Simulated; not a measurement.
# Monolayer H-WS2: surface electronic structure, part 2 of 3

How far below the vacuum do the levels of monolayer H-WS2 lie, and where along the normal do they sit?

From the literature, measured:
- Spin–orbit splitting, valence band splitting at K: 0.42 eV (k-resolved PEEM (microARPES), EDC fits; transferred single layer on hBN flake, annealed in UHV). “Imaging microscopic electronic contrasts at the interface of single-layer WS2 with oxide and boron nitride substrates”, 2019, arxiv:1903.10400.
- Band energy, valence band maximum at K above the local valence band maximum at Gamma: 0.2 eV (k-resolved PEEM (microARPES), EDC fits; transferred single layer; same offset found on SiO2, TiO2 and hBN; one value quoted for all three substrates (hBN, SiO2, TiO2); bands strongly broadened on the oxides). “Imaging microscopic electronic contrasts at the interface of single-layer WS2 with oxide and boron nitride substrates”, 2019, arxiv:1903.10400.
- Band energy, valence band top at K above that at Gamma, twist angle 16 deg: 0.25 eV (nano-ARPES; CVD monolayer flake 3 transferred onto epitaxial graphene; 70 K; Strained flake on graphene; this energy difference is strain sensitive and was used to determine the strain from DFT). “Strain and Spin-Orbit Coupling Engineering in Twisted WS2/Graphene Heterobilayer”, 2021, pmc:8625993.

DFT, PBEsol, plane-wave PAW, default files, scalar-relativistic (the session's first sound run).

So far, gap on the k-mesh (eV): step 3 (relaxation) 1.99.

## 4. Layer-resolved bands, DOS and potential

The main run: bands along the zone's path, the projected DOS and the planar potential.

File input.yaml:

```yaml
crystal:
  lattice:
    - [3.1236822711, 0.0, 0.0]
    - [-1.5618411356, 2.7051882001, 0.0]
    - [0.0, 0.0, 18.1272518865]
  atoms:
    - { symbol: S, position: [0.6666666667, 0.3333333333, 0.5868173197] }
    - { symbol: W, position: [0.3333333333, 0.6666666667, 0.500068464] }
    - { symbol: S, position: [0.6666666667, 0.3333333333, 0.4133158603] }
kpoints:
  mp_grid: { grid: [12, 12, 1] }
scf:
  occupations: { method: fermi_dirac, width: 0.02 }
  n_extra_bands: 8
hamiltonian:
  xc: pbesol
  pseudopotentials: { kind: paw }
output:
  forces: true
  write_potential: true
  volumetric_format: []
  efg: { contact_densities: true }
  dos:
    projected: true
    de: 0.05
    e_range: [-30, 12]
    method: { smearing: { sigma: 0.12, scheme: gaussian } }
  eigenstates:
    kpoints:
      - [0.33333333, 0.33333333, 0.0]
      - [0.31666667, 0.31666667, 0.0]
      - [0.3, 0.3, 0.0]
      - [0.28333333, 0.28333333, 0.0]
      - [0.26666667, 0.26666667, 0.0]
      - [0.25, 0.25, 0.0]
      # [... 40 more points ...]
      - [0.36666667, 0.26666667, 0.0]
      - [0.35, 0.3, 0.0]
    e_range: [-8.0, 6.0]
    unfold:
      supercell_matrix: [[1, 0, 0], [0, 1, 0], [0, 0, 1]]
      layers:
        axis: 3
        edges: [0.193079, 0.435357, 0.456972, 0.543028, 0.564643, 0.806921]
```

Run with:

```console
dft run input.yaml --threads 2 --pin off --max-ram 4096MiB --backend cpu --events-out ev --progress --plain --runs-dir out
```

Numbers of over 12 decimals in the logs are rounded to 6 here.

Output:

```text
Warning: the atoms were moved onto the symmetric positions of the space group found under crystal.symmetry.tolerance 1.0e-5 (fractional; no operation is sought that the atoms, as they stand in a round, miss by more than twice it, and no atom is moved by as much as it), and the run uses the moved positions. Before a round's move an operation carried an atom to 4.53e-5 Å from where it should land, the largest such dist [...]
[...]
W: output.efg is read without spin–orbit coupling, which moves field gradients at and beside such atoms by some per cent and up to a factor of two; PAW files take it under magnetization.noncollinear and magnetization.spin_orbit
[...]
Crystal: 3 atoms, lattice volume = 153.178 Å³
Basis set: ecut = 420 eV, 2989 PW (Γ), exchange–correlation on 48×48×250 points (8 copies of the dense FFT grid, shifted against one another)
Bands: 21, of which v1, the nominal top of the filled ones, is band 13 counted from 1 (12 counted from 0)
Symmetry: 12 space group operations
[...]
k-points: 19 of 144 (time reversal used)
[...]
SCF iter   1: F=—  HF=-12029.060824 eV  |F-HF|=—  |Δ(HF+E_count)|=         —  Δρ=5.70e-3  dr2=1.17e-1  ethr=1.77e-3  ⟨swp⟩=9.4  Hψ=2842  notcnv=0
[...]
SCF iter   8: F=-12029.049578 eV  HF=-12029.049578 eV  |F-HF|=1.71e-9  |Δ(HF+E_count)|=   1.23e-8  Δρ=5.09e-7  dr2=3.50e-10  ethr=1.79e-10  ⟨swp⟩=11.4  Hψ=2996  notcnv=0
SCF 1 converged in 8 iterations: F = -12029.049578 eV  dr2 = 3.50e-10
[...]
NSCF: frozen V_eff on 48 k-points
[...]
SCF converged after 8 iterations
an eigenvalue changed by more than its tolerance at an iteration that met the thresholds in force, so the SCF went on 1 time: the last check found none over its tolerance
Free energy (F): -12029.049578 eV
[...]
Internal energy: -12029.049578 eV  (E = F + TS)
E sigma→0 (E₀):  -12029.049578 eV
Fermi energy:    1.070236 eV
[...]
--- Forces (eV/Å), atoms counted from 1 ---
  atom   1  S     -0.00000000     0.00000000     0.04957814
  atom   2  W      0.00000000     0.00000000     0.00000000
  atom   3  S     -0.00000000     0.00000000    -0.04957814
  max |Σ_I F_I| component: 3.24e-17 eV/Å
--- PAW observables at the nuclei: V_zz in 10²¹ V/m², potentials from the cell's mean, atoms counted from 1 ---
  atom   1  S  V_zz =    -4.761372   η = 0.0000   by run symmetry: allowed
            electrostatic potential = -1625.927563 V   contact ρ = 19703.228887 e/Å³
  atom   2  W  V_zz =   -16.783932   η = 0.0000   by run symmetry: allowed
            electrostatic potential = -14793.634453 V   contact ρ = 8810863.976126 e/Å³
  atom   3  S  V_zz =    -4.761372   η = 0.0000   by run symmetry: allowed
            electrostatic potential = -1625.927563 V   contact ρ = 19703.228887 e/Å³
--- Band table (eV; the first three rows and the last of 19) ---
  k-point 0: bands = [... 9 lower, -2.1780, -1.4322, -1.4322, -0.1273, 3.1322, 3.1322, 3.2911, 3.2911, ... 4 higher]
  k-point 1: bands = [... 9 lower, -2.5435, -1.6272, -1.2848, -0.1677, 2.9595, 3.0179, 3.1776, 3.3595, ... 4 higher]
  k-point 2: bands = [... 9 lower, -2.2738, -2.0786, -1.3183, -0.3931, 2.4636, 2.9359, 3.0184, 3.8732, ... 4 higher]
  k-point 18: bands = [... 9 lower, -3.8236, -3.2731, -2.3699, 0.0867, 2.1227, 3.3398, 4.2879, 5.9685, ... 4 higher]
```

Wall time 14 s (2 threads of AMD EPYC 7R43, shared host); peak memory 0.49 GiB.

Numbers from this step:

```
free energy                                    : -12029.0496 eV
symmetry operations                            : 12
zero of energy                                 : valence-band maximum
share of occupied states in no projected shell : 0.0132 of the occupied states in the window
```

A(k,E), total over k along the path and E. Zero: valence-band maximum.

Ten even steps from '0' (0.0 eV⁻¹) to '9' (6.1 eV⁻¹), each cell a mean:
```
000001210000000000022222312000
210000011000000012200122341122
013310000210000210132112234410
222144421269997433101443220022
002210134530003443344100002200
220022221000000012100000000022
000000000000000000000000000000
000000000000000000000000000000
000000000000000000000000000000
221000000112221100000000000122
002221122100000122000000222000
000002322221011111224554100000
000132000024443113531000100000
222101233312320253012222243222
000021002255555301210000002000
221310122230002220012222222432
334322221200000123100000001133
122224221000000012432222222321
100011100000000000113100000001
211211220000000001100023221012
333220002100000121021000001543
000000000022222100000222221000
```
Columns: k along the path (Å⁻¹) from 0 to 3.17; rows upwards: E (eV) from -6.72 to 4.96.

A(k,E), top over k along the path and E. Zero: valence-band maximum.

Values in eV⁻¹, 12 rows by 16 columns, each cell a mean:
```
0.10 0.01 0.06 0.22 0.14 0.02 0.04 0.03 0.03 0.19 0.24 0.31 0.39 0.46 0.10 0.12
0.27 0.30 0.26 0.12 0.12 0.38 0.67 0.53 0.29 0.21 0.23 0.24 0.21 0.13 0.34 0.28
0.05 0.15 0.19 0.26 0.62 0.68 0.36 0.52 0.71 0.48 0.33 0.14 0.02 0.05 0.07 0.04
0.02 0.01 0.04 0.21 0.04 0.01 0.01 0.01 0.02 0.02 0.01 0.01 0.00 0.00 0.00 0.02
0.01 0.01 0.01 0.01 0.01 0.01 0.01 0.01 0.01 0.01 0.01 0.01 0.01 0.01 0.01 0.01
0.10 0.13 0.12 0.08 0.16 0.20 0.23 0.21 0.19 0.09 0.01 0.02 0.07 0.18 0.14 0.09
0.01 0.04 0.41 0.43 0.31 0.36 0.40 0.41 0.33 0.46 0.44 0.47 0.41 0.14 0.02 0.01
0.29 0.27 0.17 0.27 0.33 0.40 0.43 0.39 0.33 0.37 0.32 0.33 0.27 0.47 0.40 0.30
0.43 0.61 0.43 0.28 0.35 0.25 0.10 0.15 0.32 0.16 0.17 0.23 0.21 0.27 0.54 0.50
0.49 0.32 0.38 0.41 0.15 0.01 0.01 0.01 0.08 0.39 0.46 0.28 0.21 0.24 0.27 0.44
0.31 0.24 0.29 0.22 0.08 0.01 0.00 0.01 0.02 0.17 0.16 0.29 0.38 0.30 0.19 0.31
0.26 0.27 0.11 0.01 0.15 0.19 0.22 0.21 0.20 0.06 0.14 0.27 0.27 0.26 0.37 0.27
```
Columns: k along the path (Å⁻¹) from 0 to 3.17; rows upwards: E (eV) from -6.72 to 4.96.

A(k,E), middle over k along the path and E. Zero: valence-band maximum.

Values in eV⁻¹, 12 rows by 16 columns, each cell a mean:
```
0.47 0.06 0.14 0.39 0.22 0.02 0.03 0.02 0.03 0.31 0.40 0.51 0.67 0.81 0.29 0.56
0.52 1.15 1.21 0.36 0.20 0.51 0.77 0.66 0.44 0.44 0.49 0.71 1.38 0.96 1.01 0.49
0.46 0.70 0.51 0.75 1.17 0.95 0.47 0.69 1.11 0.95 1.07 0.93 0.26 0.60 0.76 0.45
0.31 0.03 0.09 0.40 0.06 0.02 0.02 0.02 0.03 0.04 0.03 0.02 0.01 0.01 0.03 0.31
0.07 0.02 0.01 0.01 0.02 0.02 0.02 0.02 0.02 0.01 0.01 0.01 0.01 0.01 0.02 0.07
0.58 0.65 0.47 0.24 0.37 0.36 0.40 0.37 0.37 0.22 0.03 0.03 0.14 0.46 0.63 0.57
0.02 0.04 0.28 0.40 0.17 0.38 0.70 0.58 0.21 0.47 0.83 0.72 0.48 0.12 0.02 0.02
0.24 0.16 0.15 0.35 0.68 0.88 0.88 0.82 0.80 0.70 0.21 0.21 0.18 0.30 0.26 0.25
0.16 0.45 0.39 0.34 0.46 0.76 0.48 0.60 0.56 0.19 0.28 0.35 0.33 0.29 0.34 0.23
0.57 0.36 0.45 0.57 0.41 0.03 0.01 0.02 0.24 0.58 0.50 0.43 0.38 0.44 0.43 0.51
0.17 0.24 0.35 0.44 0.16 0.02 0.01 0.01 0.03 0.36 0.20 0.16 0.18 0.18 0.17 0.17
0.27 0.25 0.14 0.03 0.31 0.40 0.46 0.43 0.42 0.12 0.24 0.30 0.23 0.20 0.28 0.28
```
Columns: k along the path (Å⁻¹) from 0 to 3.17; rows upwards: E (eV) from -6.72 to 4.96.

Peaks of A(k,E) at the labelled points: for each region the eleven nearest the zero at most, each over 6 % of that point's highest, and the highest may be left out; weight and spread sum the levels within three half widths or 0.3 eV, so near peaks share levels. Peaks of the spectral function, the first 40 of 81 rows:

```tsv
point	weight on	E (eV)	A (1/eV)	weight near the peak	rms spread of levels (eV)
K	total	-6	6.248	1	0
K	total	-5.54	6.429	1	0
K	total	-4.66	6.426	1	0
K	total	-3.92	6.371	1	0
K	total	-3.36	6.427	1	0
K	total	-2.46	6.404	1	0
K	total	0	6.349	1	0
K	total	2.04	6.247	1	0
K	total	3.24	6.176	1	0
K	total	4.2	6.384	1	0
K	top	-6	1.536	0.245	0
K	top	-5.54	2.026	0.316	0
K	top	-4.66	1.789	0.278	0
K	top	-3.92	1.678	0.262	0
K	top	-3.36	2.537	0.397	0
K	top	-2.46	1.921	0.3	0
K	top	0	0.72	0.113	0
K	top	2.04	0.26	0.041	0
K	top	3.24	1.638	0.266	0
K	top	4.2	0.903	0.141	0
K	middle	-6	1.717	0.277	0
K	middle	-5.54	0.858	0.131	0
K	middle	-4.66	1.672	0.26	0
K	middle	-3.92	2.528	0.401	0
K	middle	-3.36	0.421	0.061	0
K	middle	-2.46	1.693	0.265	0
K	middle	0	4.535	0.715	0
K	middle	2.04	4.764	0.764	0
K	middle	3.24	2.52	0.407	0
K	middle	4.2	3.962	0.622	0
Γ	total	-6.58	6.27	1	0
Γ	total	-2.82	12.61	2	0
Γ	total	-2.26	6.362	1	0
Γ	total	-1.52	12.76	2	0
Γ	total	-0.22	6.386	1	0
Γ	total	3.04	13.85	4	0.079
Γ	total	3.2	13.9	4	0.079
Γ	top	-6.58	1.419	0.226	0
Γ	top	-2.82	1.499	0.236	0
Γ	top	-2.26	1.991	0.317	0
```

The DOS has structure finer than the step of the table below, so its rows give means over 1 eV, whole bins alone (the curve runs from -16.7 to 6.16 eV). Peaks (eV: height): total -12.4: 4.30, -4.4: 4.85, -3.6: 4.28, 3.0: 4.76; S 3p -4.4: 2.74, -3.6: 2.85, -2.0: 3.04, -1.3: 2.02; W 5d -4.4: 1.37, -0.9: 1.56, 3.0: 2.91, 3.4: 2.26; S 3s -12.4: 3.36, -4.4: 0.431; W 6s -14.5: 0.218, -14.1: 0.230, -13.6: 0.215, 5.6: 0.365.

* holds the states left over by the projection beside any projected weight of its own. Table of DOS by E, zero at the valence-band maximum; means over each step; values in states/eV/cell:

```tsv
E (eV)	total	S 3p	W 5d	S 3s	W 6s	W 6p*
-16	0	0	0	0	0	0
-15	0.207	0.00726	0.00106	0.118	0.0801	6.4e-4
-14	0.529	0.0305	0.0138	0.338	0.141	0.00479
-13	2.26	0.0816	0.254	1.81	0.0931	0.0239
-12	1.000	0.0170	0.188	0.783	0.00538	0.00550
-11	0	0	0	0	0	0
-10	0	0	0	0	0	0
-9	0	0	0	0	0	0
-8	0	0	0	0	0	0
-7	0.224	0.138	0.0462	0.0129	0.0226	0.00415
-6	2.07	1.20	0.640	0.0744	0.118	0.0376
-5	1.62	1.01	0.421	0.102	0.0459	0.0330
-4	2.61	1.60	0.747	0.148	0.0587	0.0538
-3	2.02	1.22	0.727	0.0243	0.00859	0.0436
-2	2.78	2.00	0.634	0.0826	0.00904	0.0597
-1	2.16	1.07	0.978	0.0293	0.0224	0.0613
0	0.515	0.149	0.342	0.00624	0.00460	0.0137
1	0	0	0	0	0	0
2	1.09	0.399	0.597	0.0121	0.0205	0.0600
3	3.58	1.11	2.16	0.0755	0.0441	0.190
4	1.90	0.629	1.02	0.0689	0.0203	0.169
5	1.46	0.546	0.595	0.0692	0.0539	0.197
```

This run's widths, added to any smearing of the DOS itself: Gaussian 0.35 eV, Lorentzian 0.2 eV plus 0.05 an eV of depth. Table of intensity by binding energy, zero at the valence-band maximum; values in % of the maximum within 13 eV:

```tsv
binding energy (eV)	150 eV	1486.7 eV	5950 eV
-1.0	1.97	2.93	2.63
-0.5	3.21	5.63	5.16
0.0	10.4	27.0	25.6
0.5	32.3	82.4	78.3
1.0	51.7	90.7	82.6
1.5	73.8	61.6	47.5
2.0	99.0	87.2	68.6
2.5	66.3	72.9	60.8
3.0	56.7	68.2	58.1
3.5	80.1	88.3	73.9
4.0	62.0	67.6	57.6
4.5	76.2	83.4	72.5
5.0	47.9	50.0	42.4
5.5	54.5	61.9	53.3
6.0	51.8	59.7	52.6
6.5	30.0	31.9	28.2
7.0	11.1	11.8	10.5
7.5	5.00	5.65	5.08
8.0	3.34	3.97	3.64
8.5	2.73	3.39	3.18
9.0	2.55	3.31	3.18
9.5	2.67	3.63	3.55
10.0	3.14	4.42	4.40
10.5	4.16	6.06	6.10
11.0	6.42	9.60	9.74
11.5	12.4	18.9	19.2
12.0	31.5	48.9	49.8
12.5	61.8	94.8	96.7
13.0	55.4	81.3	83.6
13.5	33.1	46.9	49.2
14.0	20.0	27.9	30.3
14.5	13.4	18.6	20.8
15.0	8.07	11.3	12.7
15.5	4.33	6.09	6.71
16.0	2.66	3.76	4.05
16.5	1.86	2.63	2.80
```

Maxima picked by a test of local sharpness, so broad peaks and shoulders can be missing; peaks within 0.45 eV of a curve's cut are left out. Valence peaks, by row:

```tsv
photon energy (eV)	binding energy (eV)	height (% of the maximum within 13 eV)	main shell	its share (%)
150	12.67	64.46	S 3s	93.46
150	5.716	57.62	S 3p	88.88
150	4.416	77.73	S 3p	84.53
150	3.566	81.15	S 3p	90.98
150	2.016	100	S 3p	92.56
1487	12.62	97.95	S 3s	78.21
1487	5.716	67.62	W 5d	68.83
1487	4.416	85.45	W 5d	62.07
1487	3.516	88.99	W 5d	69.27
1487	2.116	90.34	W 5d	62.78
1487	0.8165	100	W 5d	85.64
5950	12.62	100	S 3s	77.64
5950	5.716	59.01	W 5d	79.95
5950	4.416	74.3	W 5d	72.36
5950	3.516	74.35	W 5d	84.04
5950	2.116	71.91	W 5d	79.94
5950	0.7665	93.83	W 5d	92.85
```

From the valence-band maximum. The planar mean, electrostatic potential by z:

```tsv
z (Å)	planar mean, electrostatic potential (eV)
0.0	5.71
0.5	5.71
1.0	5.71
1.5	5.71
2.0	5.71
2.5	5.71
3.0	5.71
3.5	5.71
4.0	5.71
4.5	5.71
5.0	5.69
5.5	5.62
6.0	5.24
6.5	3.38
7.0	-4.07
7.5	-8.29
8.0	-7.38
8.5	-11.0
9.0	-18.0
9.5	-13.4
10.0	-6.86
10.5	-8.44
11.0	-6.01
11.5	2.12
12.0	4.99
12.5	5.57
13.0	5.68
13.5	5.71
14.0	5.71
14.5	5.71
15.0	5.71
15.5	5.71
16.0	5.71
16.5	5.71
17.0	5.71
17.5	5.71
```

The intensity has structure finer than the step of the table below, so its rows give means over 1 eV, whole bins alone (the curve runs from -16.7 to 1.46 eV). Peaks (eV: height): S K-beta -2.0: 99.8; S K-beta, E along x -3.5: 88.5; S K-beta, E along y -3.5: 88.5; S K-beta, E along z -4.4: 97.1, -2.0: 131; S L2,3 -12.6: 99.8, -4.4: 14.7.

Shapes are the site's partial DOS without matrix elements, which overweights lines from ligand s bands. Table of intensity by emission energy less the core level's binding energy, zero at the valence-band maximum; means over each step; values in % of the unpolarised maximum:

```tsv
emission energy less the core level's binding energy (eV)	S K-beta	S K-beta, E along x	S K-beta, E along y	S K-beta, E along z	S L2,3	W L-beta5
-16	0.657	0.614	0.614	0.742	3.05	10.9
-15	1.17	1.04	1.04	1.42	10.4	14.1
-14	2.17	2.01	2.01	2.48	27.6	18.0
-13	3.28	3.09	3.09	3.66	78.3	21.8
-12	2.39	2.19	2.19	2.80	48.2	23.8
-11	1.70	1.67	1.67	1.75	7.62	24.6
-10	2.01	2.06	2.06	1.92	2.84	26.7
-9	3.01	3.15	3.15	2.72	1.55	31.6
-8	5.75	6.21	6.21	4.82	1.08	40.7
-7	18.5	20.9	20.9	13.9	1.79	54.2
-6	50.9	57.0	57.0	38.9	4.45	70.1
-5	62.1	62.2	62.2	61.8	6.82	84.5
-4	76.8	73.1	73.1	84.0	8.22	94.8
-3	76.0	78.5	78.5	70.9	2.62	99.5
-2	92.5	78.8	78.8	120	4.84	97.8
-1	59.0	51.0	51.0	74.9	2.16	88.8
0	18.6	16.1	16.1	23.5	0.650	72.0
```

Recipe: projected DOS times atomic cross section and asymmetry factor (unpolarised light, 54.7° from the beam), occupied states only, Fermi edge at 77 K, a Lorentzian width of 0.2 eV growing by 0.05 eV per eV of binding energy, and a resolution of 0.35 eV. Each atom is damped by exp[−depth/(λ cos θ)], θ = 75° from the normal, λ from the universal curve. Curves are cut 10 eV under the photon energy, above any shell that the free atom's threshold puts out of reach, or at the lower edge of the window: 16.8 eV at 150 eV, 16.8 eV at 1486.7 eV and 16.8 eV at 5950 eV. A star in tables and legends marks shells that hold the states left over by the projection (1.3 % of the filled ones), a stand-in for orbitals that the files don't project on. Matrix elements of the solid and inelastic losses aren't modelled, nor non-dipole terms, which matter above 3 keV.

Share of each shell in the spectrum's area (%), by photon energy:

```tsv
shell	150 eV	1486.7 eV	5950 eV
S 3s	26.6	27.0	30.0
S 3p	68.6	17.0	5.4
W 6s	0.3	1.1	3.3
W 5d	4.5	54.6	60.6
```

Cross sections used, in Mb an electron:

```tsv
shell	150 eV	1486.7 eV	5950 eV
S 3s	0.067	9.8e-4	3.4e-5
S 3p	0.071	2.5e-4	2.5e-6
W 6s	0.0060	2.4e-4	2.2e-5
W 5d	0.012	0.0015	4.8e-5
```

Regions along c: top from 10.2 to 14.6 Å, middle from 8.3 to 9.8 Å.

States with weight above 0.08 nearest the zero at K of the zone, within the window kept, -6.7 to 5.0 eV (levels that the program groups as degenerate share a row):

```tsv
E (eV)	weight, total	weight, top	weight, middle
-6.01	1.00	0.24	0.28
-5.53	1.00	0.32	0.13
-4.65	1.00	0.28	0.26
-3.91	1.00	0.26	0.40
-3.36	1.00	0.40	0.06
-2.46	1.00	0.30	0.27
0.00	1.00	0.11	0.71
2.04	1.00	0.04	0.76
3.25	1.00	0.27	0.41
4.20	1.00	0.14	0.62
```

States with weight above 0.08 nearest the zero at Γ of the zone, within the window kept, -6.7 to 5.0 eV (levels that the program groups as degenerate share a row):

```tsv
E (eV)	weight, total	weight, top	weight, middle
-6.58	1.00	0.23	0.48
-2.82	2.00	0.24	1.24
-2.27	1.00	0.32	0.16
-1.52	2.00	0.40	0.76
-0.21	1.00	0.21	0.37
3.04	2.00	0.50	0.69
3.20	2.00	0.62	0.65
```

States with weight above 0.08 nearest the zero at M of the zone, within the window kept, -6.7 to 5.0 eV (levels that the program groups as degenerate share a row):

```tsv
E (eV)	weight, total	weight, top	weight, middle
-5.37	1.00	0.34	0.14
-4.55	1.00	0.23	0.44
-3.43	1.00	0.21	0.34
-2.23	1.00	0.33	0.21
-1.12	1.00	0.34	0.14
-0.98	1.00	0.17	0.50
3.11	1.00	0.03	0.89
3.48	1.00	0.13	0.61
4.08	1.00	0.21	0.37
4.89	1.00	0.26	0.42
```

The largest force component on a free atom is 0.050 eV/Å, a little over the usual target of 0.03 eV/Å.

[end of part 2 of 3]

[Logs are printed without paths, hosts, clocks, repeated set-up lines and the standing remarks that a program may print on its own settings, such as how far it seeks lower states.]

[Hosts, paths, dates, database ids (printed as entryN), source tags and the programs' standing remarks are cut or masked in the printed files.]

[Maps of the electrostatic potential energy from the program leave out the sawtooth potential of an applied field or a dipole correction, so their vacuum need not be flat; work functions include it.]
